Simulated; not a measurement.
# Charge state −1 of H_O in MgO (Fm-3m), part 2 of 2

Wanted: the geometry of H_O at charge −1 in MgO (Fm-3m), and the states that it brings. We take a cell of 54 host atoms with 1 O taken out and 1 H put in.

Plane-wave PAW DFT, r2SCAN; relaxation and single points of a defect supercell at fixed charge in a uniform background.

So far: The structure; Geometry, r2SCAN.

## Step 3: Levels and charges at this geometry

Level of this step: plane-wave PAW DFT, r2SCAN; single point of a charged defect supercell on the structure relaxed with r2SCAN; PAW set soft_1.

Defect states can disperse in a cell of this size, so the energy is taken again at a 2×2×2 shifted mesh, on the relaxed structure. This run also reports how far each state near the gap is spread.

The sampling is now a 2×2×2 shifted mesh.

Contents of qm1.point/input.yaml:

```yaml
crystal:
  checkpoint: "../qm1.relax.run"
  host: checkpoint
total_charge: -1
basis:
  ecutwfc: 500
  xc_grid: 2
hamiltonian:
  xc: r2scan
  pseudopotentials: { kind: paw, paw: { folder: soft_1 } }
kpoints:
  mp_grid: { grid: [2, 2, 2], shift: [0.5, 0.5, 0.5] }
scf:
  occupations: { method: fermi_dirac, width: 0.01 }
  max_iter: 60
output:
  forces: true
  eigenvalues: true
  charged_corrections:
    epsilon: 3.24
    static_epsilon: 10.37
    defect_position: [0.5, 0.5, 0.5]
  eigenstates: { localisation: true }
  populations: true
  band_densities: [{ bands: [v1, v1] }, { bands: [c1, c1] }]
  write_density: true
  write_potential: true
  volumetric_format: npy
  elf: true
checkpoint:
  read: "../qm1.relax.run"
  write: "../qm1.point.run"
  compress: false
  write_wavefunctions: false
  write_every: 100000
```

Launch:

```bash
> dft run input.yaml --threads 4 --pin off --max-ram 7536MiB --backend cpu --events-out ev --progress --plain --runs-dir out
```

Numbers of over 12 decimals in the logs are rounded to 6 here.

The log of the run:

```text
[...]
Warning: the atoms were moved onto the symmetric positions of the space group found under crystal.symmetry.tolerance 1.0e-5 (fractional; [...]
Warning: checkpoint.read: the run can stay near the saved state's solution: 30 site(s) moved relative to the saved geometry (max |Δs| = 4.561e-6 fractional); [...]
crystal.checkpoint: the structure is that of <dir>, a `relax` run, at its step 14: its result, under r2scan at a charge of -1 e; 54 atoms read, 0 with a starting moment; crystal.structure_sha256 for this input is
[...]
Crystal: 54 atoms, lattice volume = 502.776 Å³
Basis set: ecut = 500 eV, 12675 PW (Γ), exchange–correlation on 144×144×144 points (8 copies of the dense FFT grid, shifted against one another)
Bands: 268, of which v1, the nominal top of the filled ones, is band 214 counted from 1 (213 counted from 0)
Symmetry: 2 space group operations
[...]
k-points: 3 of 8 (time reversal used)
[...]
SCF iter   7: F=-66882.874835 eV  HF=-66882.874835 eV  |F-HF|=3.27e-9  |Δ(HF+E_count)|=   5.55e-8  Δρ=2.00e-6  dr2=1.43e-8  dr2_τ=1.10e-9  ethr=2.34e-11  ⟨swp⟩=12.0  Hψ=5251  notcnv=0
SCF 1 converged in 7 iterations: F = -66882.874835 eV  dr2 = 1.43e-8
[...]
SCF converged after 7 iterations
Free energy (F): -66882.874835 eV
[...]
Internal energy: -66882.874835 eV  (E = F + TS)
E sigma→0 (E₀):  -66882.874835 eV
Fermi energy:    13.086102 eV
[...]
--- Forces (eV/Å), atoms counted from 1 ---
  atom   1  Mg     0.00128526     0.00063419     0.00128526
  atom   2  O     -0.00028467    -0.00117360    -0.00028467
  [... 13 atoms left out ...]
  atom  16  O      0.01974861    -0.04807413    -0.01626667
  [... 11 atoms left out ...]
  atom  28  H     -0.00766732    -0.00829160    -0.00766732
  atom  29  Mg     0.00931558     0.00847380     0.09140681
  [... 2 atoms left out ...]
  atom  32  O     -0.01626667    -0.04807413     0.01974861
  atom  33  Mg     0.00958097     0.09035896     0.00958097
  [... 1 atom left out ...]
  atom  35  Mg    -0.13493037     0.01681774     0.01784612
  [... 8 atoms left out ...]
  atom  44  O     -0.04718464    -0.01708734     0.01975205
  atom  45  Mg     0.09140681     0.00847380     0.00931558
  [... 1 atom left out ...]
  atom  47  Mg     0.01783766    -0.13565943     0.01783766
  [... 3 atoms left out ...]
  atom  51  Mg     0.01784612     0.01681774    -0.13493037
  [... 3 atoms left out ...]
  max |Σ_I F_I| component: 4.66e-2 eV/Å
--- Charged-cell corrections in eV (Makov–Payne, q = -1.000 e, ε = 3.240 of the electrons, 10.370 with the ions) ---
[...]
E_corr1          = +0.807157  (monopole, q²α_M/2εL)
  F Makov-Payne    = n/a  (the rows are of the electrons' constant alone; dft place-levels tells what screens the charge)
[...]
--- Band table (eV) ---
[...]
[... further k-points left out ...]
--- Löwdin populations: 54 sites ---
  site symbol       q [e]
     0     Mg      8.4392
     1      O      7.4292
  [... 13 atoms left out ...]
    15      O      7.4308
  [... 11 atoms left out ...]
    27      H      1.7426
    28     Mg      8.4887
  [... 2 atoms left out ...]
    31      O      7.4308
    32     Mg      8.4888
  [... 1 atom left out ...]
    34     Mg      8.6818
  [... 8 atoms left out ...]
    43      O      7.4308
    44     Mg      8.4887
  [... 1 atom left out ...]
    46     Mg      8.6817
  [... 3 atoms left out ...]
    50     Mg      8.6818
  [... 3 atoms left out ...]
  spilling = 0.009857 (of n_electrons = 428.000000)
--- Band densities, each state counted as filled ---
  window                                       electrons  max residual (eV)  cut levels
  bands: [v1, v1]                               2.000000             3.0e-9           0
  bands: [c1, c1]                               2.000000             3.1e-4           0
```

Run time: 47 s. Hardware: 4 threads of Arm Neoverse V1, shared host; peak memory 2.7 GiB; 3.1 min of CPU time.

In the SCF lines HF is the Harris–Foulkes energy and dr2 the Hartree energy of the density residual, in eV; the loop may stop once dr2 is under the threshold and the program's other checks hold. Hψ counts applications of the Hamiltonian.

Under r2SCAN at a 2×2×2 shifted mesh the largest force component on this structure is 0.14 eV/Å, so it isn't at rest in these settings.

States next to the filling edge at the first k-point, on the run's own zero (eigenstates.tsv). The participation number counts the atoms that a state is spread over, of 54; bands count from 0.

```tsv
spin	band	energy (eV)	occupation	participation	largest share on	share
both	208	7.190	2.00	23.6	O10	0.07
both	209	7.190	2.00	23.6	O22	0.09
both	210	7.473	2.00	20.6	O48	0.09
both	211	7.473	2.00	20.6	O22	0.09
both	212	8.591	2.00	6.3	H28	0.32
both	213	11.928	2.00	10.6	H28	0.18
both	214	14.040	0.00	51.6	O6	0.03
both	215	15.207	0.00	16.9	Mg29	0.10
both	216	15.207	0.00	16.9	Mg33	0.12
both	217	15.774	0.00	49.3	O2	0.03
both	218	16.224	0.00	49.4	Mg27	0.03
```

Under r2SCAN at the first k-point of a 2×2×2 shifted mesh, the highest filled state is spread over 11 of 54 atoms, and the lowest empty one, 2.11 eV above it, is spread over 52 of 54 atoms.

Löwdin populations of the atoms near the centre, and their excess over far atoms of the same element, which can also hold differences between inequivalent host sites (the log counts sites from 0):

```tsv
atom	distance from the centre (Å)	electrons	excess
H28	1.48	1.743	-
Mg33	2.08	8.489	0.050
Mg45	2.09	8.489	0.050
Mg29	2.09	8.489	0.050
Mg51	2.10	8.682	0.243
Mg35	2.10	8.682	0.243
Mg47	2.11	8.682	0.243
O32	2.98	7.431	-0.001
```

Smooth density of the highest filled band in the ac plane at fractional y = 0.500, through the centre, with atoms of O within 0.45 Å of it.

Ten even steps from '0' (0.00 Å⁻³) to '9' (0.15 Å⁻³), each cell a mean:
```
0000000000000000000000000
0000000000001000000000000
0001000000002200000000000
0000220000025200000000000
0000241000017710000000000
0000010000001210000000000
0000000012211000000000000
0000000013444210000000000
0000000013577641000000000
0000000002479974100000000
0021100000258997310220000
0012520000025898520394210
0000430022102578630053110
0000000025510246641000000
0000000025740024431000000
0000000002431001221000000
0000000000110000000000000
0000000000000000000000000
0000000000012000000131000
0000000000026300000031000
0000000000002200000001100
0000000000000210000000000
0000000000000000000000000
0000000000000000000000000
```
Columns run along a (8.9 Å), rows up along c (8.9 Å). Atoms in or near the plane, at fractional coordinates: O at (0.17, 0.17), O at (0.14, 0.51), O at (0.17, 0.84), O at (0.51, 0.14), O at (0.50, 0.84), O at (0.84, 0.17), O at (0.84, 0.50), O at (0.84, 0.84).

Smooth density of the lowest empty band in the ac plane at fractional y = 0.500, through the centre, with atoms of O within 0.45 Å of it.

Ten steps, logarithmic in the rise over the least value, from '_' (0.000 Å⁻³) to '@' (0.058 Å⁻³), each cell a mean:
```
++++==------==----..__....::::::::......::--==++++
++==----::::--==--....----::::--::..__::--::--==++
==--==####++::----..==####**--::--::..++####----==
==::==%%@@%%==::------##@@%%++::--::..==##%%**::--
----::**@@%%++::====::++####++..::--::::++####--..
----::::++**----++**++------::__::----::::--==::..
::------::::--++**##**++--..____::------::..____..
::::----==++**####%%####++==::..::::--------::::::
......::--++**##%%%%%%##**++--..........::::----::
....==++----**####%%####**++==--::____..----::::::
::::++%%##--==**######**++++====--::__--****==::::
::::++%%@@**::==******++====++++++==::==%%%%##--::
::::==**##**::::==++++====++********==::##%%##--..
::--::--==--__..--======++**########**----++++::__
::------::....::----==++****##%%%%##**++--::..__..
::::------------------==++**##%%%%##**++==----::::
::......::--====--::::::==**######**++==----------
::__..::::::--==--::____..--++****++--::--::::--==
--..==##**--::----::__==**==::++++==::**%%##--::==
==::==%%%%**::::--::::**%%%%++::====::**@@@@##::--
====::**%%##==..----::++%%@@##::----::--%%%%##----
++++==::==++--__::------++**++::::----::--++==--==
++++++==::..__..::----::::::::....------::::::==++
**++++====----::::::::::::::::..::::::----====++++
```
Columns run along a (8.9 Å), rows up along c (8.9 Å). Atoms in or near the plane, at fractional coordinates: O at (0.17, 0.17), O at (0.14, 0.51), O at (0.17, 0.84), O at (0.51, 0.14), O at (0.50, 0.84), O at (0.84, 0.17), O at (0.84, 0.50), O at (0.84, 0.84).

Valence density in the ac plane at fractional y = 0.500, through the centre, with atoms of O within 0.45 Å of it. It is the smooth field of the valence electrons, not physical close to the nuclei.

Values in e/Å³, 13 rows by 16 columns, each cell a mean:
```
0.2 0.6 0.6 0.2 0.1 0.1 0.4 0.8 0.4 0.1 0.1 0.3 0.7 0.5 0.2 0.1
0.2 1.6 4.8 2.5 0.3 0.1 0.8 4.0 4.0 0.8 0.1 0.4 2.6 4.7 1.4 0.2
0.1 0.6 3.4 4.0 0.9 0.2 0.3 2.0 4.5 1.7 0.3 0.2 1.1 4.4 3.0 0.5
0.1 0.1 0.3 0.6 0.4 0.2 0.1 0.2 0.5 0.5 0.2 0.1 0.2 0.4 0.6 0.3
0.2 0.4 0.3 0.1 0.1 0.1 0.1 0.2 0.2 0.1 0.1 0.2 0.3 0.2 0.1 0.1
0.4 2.4 3.3 0.9 0.1 0.1 0.1 0.2 0.2 0.2 0.1 0.4 1.9 2.8 0.8 0.2
0.2 1.8 5.6 3.0 0.4 0.2 0.3 0.2 0.2 0.2 0.2 0.2 1.8 6.0 3.3 0.4
0.1 0.2 0.8 1.0 0.4 0.3 0.5 0.4 0.2 0.1 0.1 0.1 0.3 1.0 1.3 0.4
0.1 0.2 0.2 0.2 0.1 0.1 0.3 0.3 0.2 0.1 0.1 0.1 0.2 0.2 0.2 0.1
0.2 0.9 1.5 0.5 0.1 0.1 0.4 0.7 0.5 0.1 0.1 0.4 1.2 1.2 0.3 0.1
0.2 1.4 5.6 4.0 0.6 0.1 0.6 3.4 4.5 1.0 0.2 0.3 2.6 6.1 2.4 0.3
0.1 0.3 1.7 2.8 0.9 0.2 0.2 1.5 4.5 2.2 0.3 0.1 0.6 2.5 2.3 0.5
0.1 0.1 0.2 0.3 0.3 0.1 0.1 0.2 0.5 0.6 0.2 0.1 0.1 0.2 0.3 0.2
```
Columns run along a (8.9 Å), rows up along c (8.9 Å). Atoms in or near the plane, at fractional coordinates: O at (0.17, 0.17), O at (0.14, 0.51), O at (0.17, 0.84), O at (0.51, 0.14), O at (0.50, 0.84), O at (0.84, 0.17), O at (0.84, 0.50), O at (0.84, 0.84).

From the caveats of place-levels on the r2SCAN run of this state at a 2×2×2 shifted mesh, each cut to its opening words:

- charge −1: its alignment with the host at atomic sites is doubtful: the cell is too small to show whether the defect's potential has decayed: take a larger one

## Step 4: Outcome

- charge: −1
- total moment: none, the run has no spin polarisation
- energy gained in the first finished relaxation of this state as set up: 1.83 eV, from the randomly displaced start
- largest displacement from the ideal sites: 1.48 Å
- neighbours of H28: Mg 1.73, Mg 1.73, Mg 1.73, Mg 2.02, O 2.13, O 2.13, O 2.13 Å
- move of H28 off its site: 1.48 Å
- highest filled state at the first k-point: spread over 11 of 54 atoms
- lowest empty state at the first k-point: 2.11 eV above it, spread over 52 of 54 atoms

In words: At charge −1 the cell relaxes by 1.83 eV from its start (a figure that depends in part on that start) in its first finished relaxation; after the last one (r2SCAN) atoms stand up to 1.48 Å from the ideal sites; at the first k-point the highest filled state is spread over 11 of 54 atoms and the lowest empty one lies 2.11 eV above it. place-levels (r2SCAN) holds charge −1 at 0 μB, and puts (0/−1) at 5.95 eV above the valence top, with a gap of 5.68 eV. The energy fell by 1.828 eV from the randomly displaced start; against the sites as typed, H28 ends farthest off, by 1.48 Å, once the mean shift is taken out. H28 ends 1.48 Å from where it was put, so the defect's name tells the start alone. Against a neutral run at the same places, place-levels reads the difference in charge as narrow (0.64 Å where it is widest against the cell, wide from 1.26 Å); the carrier so read can be that of either run. What this leaves open: the images are only 8.9 Å apart; r2SCAN makes the gap too small and tends to spread out bound carriers; force components of up to 0.14 eV/Å remain in a run at the final settings.

[Logs are printed without paths, hosts, clocks, repeated set-up lines and the standing remarks that a program may print on its own settings, such as how far it seeks lower states.]

[Hosts, paths, dates, database ids (printed as entryN), source tags and the programs' standing remarks are cut or masked in the printed files.]

[A defect's name tells the site on which it was built; relaxed atoms can leave that site.]

[For some hosts the program warned that the k-mesh of the response run may be too coarse for force constants and the static dielectric constant; such warnings are not shown here.]
